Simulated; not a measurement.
**λ, α²F and ρ(T) of ScS (Fm-3m)**

Question: is the lattice of ScS (Fm-3m) stable, and if so, what are its coupling constant and resistivity?

Main program and level: unnamed code; DFT PBEsol, scalar-relativistic, plane waves, PAW; PAW set soft_1.

## 1. Set-up

It takes space group Fm-3m (No. 225, cubic). The conventional cell has a = 5.166 Å, b = 5.166 Å, c = 5.166 Å, α = 90.00°, β = 90.00°, γ = 90.00°. Nearest to Sc lie 6 S at 2.58 Å. S has 6 Sc at 2.58 Å nearest. Farther neighbours and most contacts between anions are not listed.

## 2. Relaxing cell and atoms

Lattice constant and positions set the bands and the force constants, so the cell is relaxed first.

input.yaml reads:

```yaml
crystal:
  lattice:
    - [0.0, 2.583, 2.583]
    - [2.583, 0.0, 2.583]
    - [2.583, 2.583, 0.0]
  atoms:
    - { symbol: Sc, position: [0.5, 0.5, 0.5] }
    - { symbol: S, position: [0.0, 0.0, 0.0] }
kpoints:
  mp_grid: { grid: [10, 10, 10] }
hamiltonian:
  xc: pbesol
  pseudopotentials: { kind: paw, paw: { folder: soft_1 }, xc_functional: pbe }
scf:
  occupations: { method: gaussian, width: 0.1 }
output:
  forces: true
  stress: true
  eigenvalues: true
relax:
  adjacent_minimum: "off"
  f_tol: 0.005
  max_steps: 80
  cell: { stress_tol: 0.05 }
```

The run is started by

```
> dft run input.yaml --threads 16 --pin off --max-ram 92160MiB --backend cuda --events-out ev --progress --plain --runs-dir out --max-vram 78GiB
```

Numbers of over 12 decimals in the logs are rounded to 6 here.

Log:

```text
Engine: dft, aarch64-unknown-linux-gnu
Pseudopotentials: kind: paw
Pseudopotential: Sc, paw, valence charge 11, recommended cutoff 420 eV (normal), soft_1/Sc.paw
Pseudopotential: S, paw, valence charge 6, recommended cutoff 420 eV (normal), soft_1/S.paw
Functional definition: PBEsol
  exchange = pbesol_x
  correlation = pbesol_c
[...]
Crystal: 2 atoms, lattice volume = 34.467 Å³
Basis set: ecut = 420 eV, 645 PW (Γ), exchange–correlation on 50×50×50 points (8 copies of the dense FFT grid, shifted against one another)
Bands: 13, of which v1, the nominal top of the filled ones, is band 9 counted from 1 (8 counted from 0)
Symmetry: 48 space group operations
Space group: Fm-3m (ITA 225), of the structure as read, at distance tolerance 3.3e-5 Å
k-points: 47 of 1000
Non-local potential: Sc, projectors of the file, l = 0: 3, l = 1: 2, l = 2: 3, l = 3: 1
Non-local potential: S, projectors of the file, l = 0: 2, l = 1: 2, l = 2: 1
PAW form: soft (Blöchl's): semilocal exchange-correlation on the pseudo side does not see the compensation charge
PAW frozen core: Sc, regenerated for the run's functional, and the local potential with it (the file was generated under x = pbe(κ = 0.804, μ = 0.219515), c = pbe(β = 0.066725))
PAW frozen core: S, regenerated for the run's functional, and the local potential with it (the file was generated under x = pbe(κ = 0.804, μ = 0.219515), c = pbe(β = 0.066725))
PAW one-centre angular grid: Sc, 590 points (default); XC on 64 Gauss nodes
PAW one-centre angular grid: S, 110 points (default); XC on 64 Gauss nodes
Initial density: superposition of atomic densities (chi_scale 0.1, normalization cell, long waves kept (reshape's long-wave potential 0.00 eV rms))
Initial wavefunctions: pseudopotential atomic-orbital guess
[...]
Functional: x = pbesol(κ = 0.804, μ = 0.123457), c = pbesol(β = 0.046)
[...]
SCF iter   1: F=—  HF=-3000.385507 eV  |F-HF|=—  |Δ(HF+E_count)|=         —  Δρ=3.09e-2  dr2=4.04e-1  ethr=3.10e-3  ⟨swp⟩=6.0  Hψ=8272  notcnv=0
automatic band count: the SCF goes on with 17 bands, as 13 were too few: the levels above may hold too much charge
preconditioner: auto → none  [metal: Δε(μ)=0.018 eV  Ē_g=10.989 eV  σ=0.100 eV  W_gap=0.10  n_scr=8 (ndim 8)  ℏωp=19.0 eV  f_vac=0.000  D(μ)=0.95/eV (n_scr^D=8)  sad-step TF]
SCF iter   2: F=—  HF=-3000.330533 eV  |F-HF|=—  |Δ(HF+E_count)|=   5.50e-2  Δρ=1.98e-2  dr2=1.86e-1  ethr=2.38e-3  ⟨swp⟩=2.0  Hψ=1376  notcnv=0  defer=38
[...]
SCF iter   7: F=-3000.282177 eV  HF=-3000.282177 eV  |F-HF|=3.00e-11  |Δ(HF+E_count)|=  5.68e-10  Δρ=2.91e-7  dr2=4.20e-11  ethr=1.84e-11  ⟨swp⟩=1.5  Hψ=2123  notcnv=0
SCF 1 converged in 7 iterations: F = -3000.282177 eV  dr2 = 4.20e-11
  greatest PAW one-centre occupation: 0.998 electrons in one spin orbital (limit 2), on the Sc atom at site 0 (counted from 0), in its partial waves of l = 0
relax step   1: F+E_penalty+E_count = -3000.28217750 eV  Δ(F+E_penalty+E_count) = +0.000e0 eV  max|allowed force component| = 4.739e-25 eV/Å  Δτ_max = 0.0000 Å  P = -1.221 GPa  Ω = 34.467 Å³  (7 SCF iters, dr2 threshold 1.00e-7 eV, accepted)
[...]
Crystal: 2 atoms, lattice volume = 34.042 Å³
Bands: 17, of which v1, the nominal top of the filled ones, is band 9 counted from 1 (8 counted from 0)
[...]
iter 1 solved again at ethr=1.79e-7 eV; its pass at ethr=3.10e-3 eV (dr2=3.05e-5 eV) is discarded
SCF iter   1: F=—  HF=-3000.283728 eV  |F-HF|=—  |Δ(HF+E_count)|=         —  Δρ=2.76e-4  dr2=3.27e-5  ethr=1.79e-7  ⟨swp⟩=2.0  Hψ=4813  notcnv=0
preconditioner: auto → none  [metal: Δε(μ)=0.039 eV  Ē_g=11.424 eV  σ=0.100 eV  W_gap=0.22  n_scr=8 (ndim 8)  ℏωp=19.1 eV  f_vac=0.000  D(μ)=0.84/eV (n_scr^D=8)]
SCF iter   2: F=—  HF=-3000.283714 eV  |F-HF|=—  |Δ(HF+E_count)|=   1.38e-5  Δρ=1.41e-4  dr2=7.66e-6  ethr=1.79e-7  ⟨swp⟩=1.1  Hψ=804  notcnv=0
[...]
SCF iter   6: F=-3000.283712 eV  HF=-3000.283712 eV  |F-HF|=0.00e0  |Δ(HF+E_count)|=  1.82e-12  Δρ=2.36e-8  dr2=7.76e-14  ethr=1.00e-12  ⟨swp⟩=1.1  Hψ=1796  notcnv=0
SCF 2 converged in 6 iterations: F = -3000.283712 eV  dr2 = 7.76e-14
relax step   2: F+E_penalty+E_count = -3000.28371163 eV  Δ(F+E_penalty+E_count) = -1.534e-3 eV  max|allowed force component| = 2.450e-25 eV/Å  Δτ_max = 0.0000 Å  P = +0.116 GPa  Ω = 34.042 Å³  energy of the carried Pulay correction = +4.991e-5 eV  (6 SCF iters, dr2 threshold 2.00e-7 eV, accepted)
[...]
Crystal: 2 atoms, lattice volume = 34.079 Å³
[...]
iter 1 solved again at ethr=1.46e-9 eV; its pass at ethr=3.10e-3 eV (dr2=2.48e-7 eV) is discarded
[...]
SCF iter   7: F=-3000.283720 eV  HF=-3000.283720 eV  |F-HF|=0.00e0  |Δ(HF+E_count)|=    0.00e0  Δρ=4.31e-10  dr2=5.01e-17  ethr=1.00e-12  ⟨swp⟩=1.5  Hψ=1829  notcnv=0
SCF 3 converged in 7 iterations: F = -3000.283720 eV  dr2 = 5.01e-17
relax step   3: F+E_penalty+E_count = -3000.28372030 eV  Δ(F+E_penalty+E_count) = -8.670e-6 eV  max|allowed force component| = 9.004e-25 eV/Å  Δτ_max = 0.0000 Å  P = -0.002 GPa  Ω = 34.079 Å³  energy of the carried Pulay correction = +4.559e-5 eV  (7 SCF iters, dr2 threshold 3.38e-8 eV, accepted)
[...]
iter 1 solved again at ethr=4.23e-7 eV; its pass at ethr=3.10e-3 eV (dr2=7.20e-5 eV) is discarded
SCF iter   1: F=—  HF=-3000.283678 eV  |F-HF|=—  |Δ(HF+E_count)|=         —  Δρ=8.45e-6  dr2=3.08e-9  ethr=4.23e-7  ⟨swp⟩=2.4  Hψ=6490  notcnv=0
eigensolver tolerance schedule: the retry pair's looser diagonalisation over-reported the residual by 23341.54 of it (diagonalisation noise at an unbounded share of the residual, at the tolerance the schedule requests for it); recorded, not acted on — ethr = c·dr2/N_el stays at c = 1.0e-1
SCF iter   2: F=—  HF=-3000.283671 eV  |F-HF|=—  |Δ(HF+E_count)|=   6.75e-6  Δρ=4.00e-6  dr2=5.19e-10  ethr=1.81e-11  ⟨swp⟩=3.6  Hψ=1567  notcnv=0
SCF iter   3: F=—  HF=-3000.283671 eV  |F-HF|=—  |Δ(HF+E_count)|=   2.45e-9  Δρ=8.93e-7  dr2=5.41e-11  ethr=3.06e-12  ⟨swp⟩=2.0  Hψ=1026  notcnv=0
iter 4 did not close the SCF: its close was put off for the readings that it lacked (scf_convergence_deferred on its scf_iter line)
SCF iter   4: F=-3000.283671 eV  HF=-3000.283671 eV  |F-HF|=3.64e-12  |Δ(HF+E_count)|=  1.00e-10  Δρ=1.29e-7  dr2=5.57e-12  ethr=1.00e-12  ⟨swp⟩=1.0  Hψ=799  notcnv=0
iter 5 did not close the SCF: its close was put off for the readings that it lacked (scf_convergence_deferred on its scf_iter line)
[...]
iter 7 did not close the SCF: its close was put off for the readings that it lacked (scf_convergence_deferred on its scf_iter line)
SCF iter   7: F=-3000.283671 eV  HF=-3000.283671 eV  |F-HF|=9.09e-13  |Δ(HF+E_count)|=  4.55e-13  Δρ=3.70e-10  dr2=2.15e-17  ethr=1.00e-12  ⟨swp⟩=1.0  Hψ=799  notcnv=0
SCF iter   8: F=-3000.283671 eV  HF=-3000.283671 eV  |F-HF|=4.55e-13  |Δ(HF+E_count)|=  4.55e-13  Δρ=1.04e-10  dr2=1.24e-18  ethr=1.00e-12  ⟨swp⟩=2.7  Hψ=2020  notcnv=0
SCF 4 converged in 8 iterations: F = -3000.283671 eV  dr2 = 1.24e-18
relax step   4: F+E_penalty+E_count = -3000.28367105 eV  Δ(F+E_penalty+E_count) = +4.925e-5 eV  max|allowed force component| = 2.977e-28 eV/Å  Δτ_max = 0.0000 Å  P = -0.003 GPa  Ω = 34.079 Å³  stress off target by 2.53e-3 GPa  SCF on the basis re-selected at this cell (its energy is not comparable with the rows above)  (8 SCF iters)
basis re-selected at this cell: Δ(F+E_penalty+E_count) = +4.925e-5 eV, ΔP = -0.000 GPa vs the last step (what re-selecting the basis moved, of the pressure what is left beyond the Pulay correction that the steps carried, after the strain that the cell walked since its last selection, with what the two solves' SCF thresholds leave and, on support functions, any second-order correction that the steps lacked; it is no m [...]
SCF converged after 8 iterations
Free energy (F): -3000.283671 eV
Harris-Foulkes:  -3000.283671 eV  (|F-HF|=4.55e-13)
Internal energy: -3000.279437 eV  (E = F + TS)
E sigma→0 (E₀):  -3000.281554 eV
Entropy (-TS):   -0.004234 eV (-2.117 meV/atom)
Fermi energy:    12.471888 eV
--- Per-component energies (eV) ---
  E_band       = -123.229347
  E_kinetic    = 318.839777
  E_local      = -860.534738  (includes V_loc(G=0)·N_el)
  E_nonlocal   = 177.263203
  E_hartree    = 307.490178
  E_xc         = -176.038879
  E_vxc        = -191.593342  (∫ρ·V_xc dr)
  E_paw        = -1559.246897  (= ΣΔE_a)
  E_vpaw       = -182.184640  (= ΣTr[D̂ρ^β])
  E_aug_tail   = 0.000037  (compensation charges beyond the density's cutoff)
  E_ewald      = -1208.243093
  E_core_change = 0.190975  (= ΣΔE_core)
  E_smearing   = -0.004234  (= −TS)
  E_closure    = 0.000000  (closes the sum)
  Σ components = -3000.283671   (vs F -3000.283671, Δ=0.00e0)
--- Forces (eV/Å), atoms counted from 1 ---
  atom   1  Sc    -0.00000000     0.00000000     0.00000000
  atom   2  S     -0.00000000    -0.00000000     0.00000000
  max |Σ_I F_I| component: 6.16e-28 eV/Å
--- Stress (GPa, compression-positive) ---
       -0.002531       0.000000      -0.000000
        0.000000      -0.002531      -0.000000
       -0.000000       0.000000      -0.002531
  P = ⅓ Tr σ = -0.0025 GPa (-0.025 kbar)
--- Band table (eV; the first three rows and the last of 47) ---
  k-point 0: bands = [... 5 lower, 9.4884, 9.4884, 9.4884, 12.0832, 12.0832, 12.0832, 12.6104, 12.6104, ... 4 higher]
  k-point 1: bands = [... 5 lower, 8.7834, 9.1299, 9.1299, 12.2670, 12.2670, 12.2918, 13.0919, 13.0919, ... 4 higher]
  k-point 2: bands = [... 5 lower, 7.4398, 8.4720, 8.4720, 12.5931, 12.6988, 12.6988, 14.1946, 14.1946, ... 4 higher]
  k-point 46: bands = [... 5 lower, 6.3869, 6.9153, 7.0807, 12.4897, 13.8845, 14.3270, 14.8258, 14.9284, ... 4 higher]
--- Relaxed structure (3 steps of the walk, 3 accepted, 1 SCFs on fresh bases) ---
  F+E_penalty+E_count = -3000.28367105 eV   max|allowed force component| = 2.977e-28 eV/Å   (the final SCF, on the basis selected at the relaxed cell)
  cell:  # Å, volume = 34.0787 Å³
    - [0, 2.573264, 2.573264]
    - [2.573264, 0, 2.573264]
    - [2.573264, 2.573264, 0]
  atoms:
    - { symbol: Sc, position: [0.5, 0.5, 0.5] }
    - { symbol: S, position: [0, 0, 0] }
```

Elapsed: 2.3 s, on 1 × NVIDIA GB200 with 16 threads of Arm Neoverse V2, shared host; peak memory 1.1 GiB; 5.3 s of CPU time.

This run has no spin polarisation although its electron count is odd.

Step by step:

```
step  energy less that of the first step (eV)  largest force component (eV/Å)  pressure (GPa)  volume (Å³)
   1                                   0.0000                          0.0000           -1.22        34.47
   2                                  -0.0015                          0.0000            0.12        34.04
   3                                  -0.0015                          0.0000            0.00        34.08
  4*                                  -0.0015                          0.0000            0.00        34.08
```

Relaxation steps marked * repeat the geometry before them on a plane-wave basis chosen anew for their cell, so energy and pressure can jump there.

The run keeps the 48 symmetry operations that it works with, so distortions that break them were not tested.

```
conventional cell, symmetrised  before  after  change
                         a (Å)   5.166  5.147  -0.4 %
                         b (Å)   5.166  5.147  -0.4 %
                         c (Å)   5.166  5.147  -0.4 %
              volume (Å³/atom)   17.23  17.04  -1.1 %
```

Final coordinates:

```xyz
2
Lattice="0.0000 2.5733 2.5733 2.5733 0.0000 2.5733 2.5733 2.5733 0.0000" Properties=species:S:1:pos:R:3 pbc="T T T"
Sc    2.5733    2.5733    2.5733
S     0.0000    0.0000    0.0000
```

Numbers from this step:

```yaml
pressure: -0.002531 GPa
volume_per_atom: 17.04 Å³/atom
metallic_on_mesh: yes
gap_on_the_k_mesh: 0 eV
```

The largest force is now zero by symmetry and the largest stress component 0.0025 GPa, small enough for phonons.

## 3. Resistivity: q 2×2×2, k 8×8×8, scattering 12×12×12

Phonons, couplings and the Boltzmann equation in one run.

input.yaml reads:

```yaml
crystal:
  lattice:
    - [0.0, 2.5732640896, 2.5732640896]
    - [2.5732640896, 0.0, 2.5732640896]
    - [2.5732640896, 2.5732640896, 0.0]
  atoms:
    - { symbol: Sc, position: [0.5, 0.5, 0.5] }
    - { symbol: S, position: [0.0, 0.0, 0.0] }
kpoints:
  mp_grid: { grid: [8, 8, 8] }
hamiltonian:
  xc: pbesol
  pseudopotentials: { kind: paw, paw: { folder: soft_1 }, xc_functional: pbe }
scf:
  occupations: { method: methfessel_paxton, width: 0.2 }
output:
  eigenvalues: true
phonons:
  method: dfpt
  qmesh: [2, 2, 2]
  temperatures: { t_max: 1000, t_step: 50 }
  qpath:
    path:
      - [[0.0, 0.0, 0.0], [0.5, 0.0, 0.5], [0.625, 0.25, 0.625]]
      - [[0.375, 0.375, 0.75], [0.0, 0.0, 0.0], [0.5, 0.5, 0.5], [0.5, 0.25, 0.75], [0.5, 0.0, 0.5]]
    npoints: 6
  electrical_resistivity:
    mesh: [12, 12, 12]
    temperatures: [20.0, 50.0, 80.0, 100.0, 150.0, 200.0, 273.0, 300.0, 400.0, 500.0, 600.0, 800.0]
  superconductivity: { mesh: [12, 12, 12] }
```

Log:

```text
[the first part of the log is left out]
  E_kinetic    = 318.831962
  E_local      = -860.508535  (includes V_loc(G=0)·N_el)
  E_nonlocal   = 177.275608
  E_hartree    = 307.470778
  E_xc         = -176.035924
  E_vxc        = -191.589303  (∫ρ·V_xc dr)
  E_paw        = -1559.248395  (= ΣΔE_a)
  E_vpaw       = -182.185755  (= ΣTr[D̂ρ^β])
  E_aug_tail   = 0.000037  (compensation charges beyond the density's cutoff)
  E_ewald      = -1208.243093
  E_core_change = 0.190975  (= ΣΔE_core)
  E_smearing   = -0.005927  (= −TS)
  E_closure    = -0.000000  (closes the sum)
  Σ components = -3000.272515   (vs F -3000.272515, Δ=0.00e0)
--- Band table (eV; the first three rows and the last of 29) ---
  k-point 0: bands = ["-37.5871", "-16.2900", "-16.2900", "-16.2900", "-3.1843", "9.4882", "9.4882", "9.4882", "12.0824", "12.0824", "12.0824", "12.6092", "12.6092", "15.1165", "20.9902", "22.8482", "22.8482"]
  k-point 1: bands = ["-37.5843", "-16.3224", "-16.2928", "-16.2928", "-3.0034", "8.4688", "8.9713", "8.9713", "12.3536", "12.3536", "12.3651", "13.3312", "13.3312", "15.9269", "20.7751", "22.5065", "22.5065"]
  k-point 2: bands = ["-37.5775", "-16.3993", "-16.2995", "-16.2995", "-2.5260", "6.7606", "8.1625", "8.1625", "12.7747", "12.9883", "12.9883", "14.8221", "14.8221", "16.9992", "20.3089", "21.1984", "21.1984"]
  k-point 28: bands = ["-37.5618", "-16.4083", "-16.4083", "-16.3664", "-1.7897", "6.6204", "6.6204", "6.9804", "13.2401", "13.2401", "14.4066", "14.8250", "14.8674", "19.6237", "20.1076", "20.1076", "20.6491"]
--- Phonons (Γ-DFPT): 2 representative perturbations + reference (Σ response iterations 10) ---
  ASR residual: 8.591e-6 → 0.000e0 eV/Å²; symmetrization residual: 2.561e-12 eV/Å²
  ASR residual per site (eV/Å²): 8.59e-6 1.15e-6
  Γ frequencies (cm⁻¹): 0.00 0.00 0.00 327.36 327.36 327.36
--- Phonons (arbitrary-q DFPT): 3 irreducible q on the 2×2×2 mesh ---
  q = [0.0000, 0.0000, 0.0000] (star 1, of the zone-centre solve; hermiticity 2.00e-13, symmetrization 3.47e-13): -0.00 0.00 0.00 327.36 327.36 327.36
  q = [0.0000, 0.0000, -0.5000] (star 4, 2 solved perturbations in 150 linear systems a pass and spin channel, the states on 65 of 512 k-point pairs; hermiticity 1.88e-13, symmetrization 1.29e-13): -65.37 184.56 184.56 280.35 280.35 316.63
  q = [0.0000, -0.5000, -0.5000] (star 3, 4 solved perturbations in 154 linear systems a pass and spin channel, the states on 59 of 512 k-point pairs; hermiticity 4.95e-12, symmetrization 8.92e-14): 117.01 117.01 119.51 330.06 330.06 339.36
  sum rule: each row above includes the acoustic sum rule's correction from the zone centre's row sums; it moved no ω² by more than (0.23 cm⁻¹)²
  mesh force constants: q→R imaginary residual 4.05e-17; ASR residual 8.591e-6 → 0.000e0 eV/Å²; symmetrization residual 1.066e-14 eV/Å²
  interpolated dispersion: 38 rows × 6 modes
  density of states and harmonic sums: on the 22×22×22 q-mesh, interpolated from the force constants of a 2×2×2 supercell (no non-analytic term)
  largest difference from the sums on the solved wave vectors: F 1.87e-1 eV, S 2.56e-4 and C_V 6.94e-5 eV/K
  zero-point energy: 0.079729 eV/cell   skipped modes (ω ≤ 0): 31, of them read as no rigid motion or as one in doubt: 28 (7.250e-2 modes/cell left out, lowest -65.37 cm⁻¹)   left out of the sums: 1.21e-2 of the cell's modes: C_V's classical limit lies that fraction below 3 k_B per atom; for a crystal, a wire or a layer, F and S can be off by more, and a phonons.interpolated_qmesh denser along its periods is the remedy for the sampling
```

Elapsed: 2.4 s, on 1 × NVIDIA GB200 with 16 threads; peak memory 1.3 GiB.

The run ended with an error.

The program's message: “electrical resistivity: the mode of lowest frequency at the wavevector [0.0000, 0.0000, -0.5000] is imaginary, -65.37 cm⁻¹ (written negative): the force constants describe an unstable lattice; relax t …”

The run stops because a mode is imaginary on the scattering mesh, where no scattering rate is defined; denser k meshes, other smearings and, between solved wavevectors, finer q meshes show whether the instability is real.

(Continued in part 2 of 3.)

[Logs are printed without paths, hosts, clocks, repeated set-up lines and the standing remarks that a program may print on its own settings, such as how far it seeks lower states.]

[Hosts, paths, dates, database ids (printed as entryN), source tags and the programs' standing remarks are cut or masked in the printed files.]
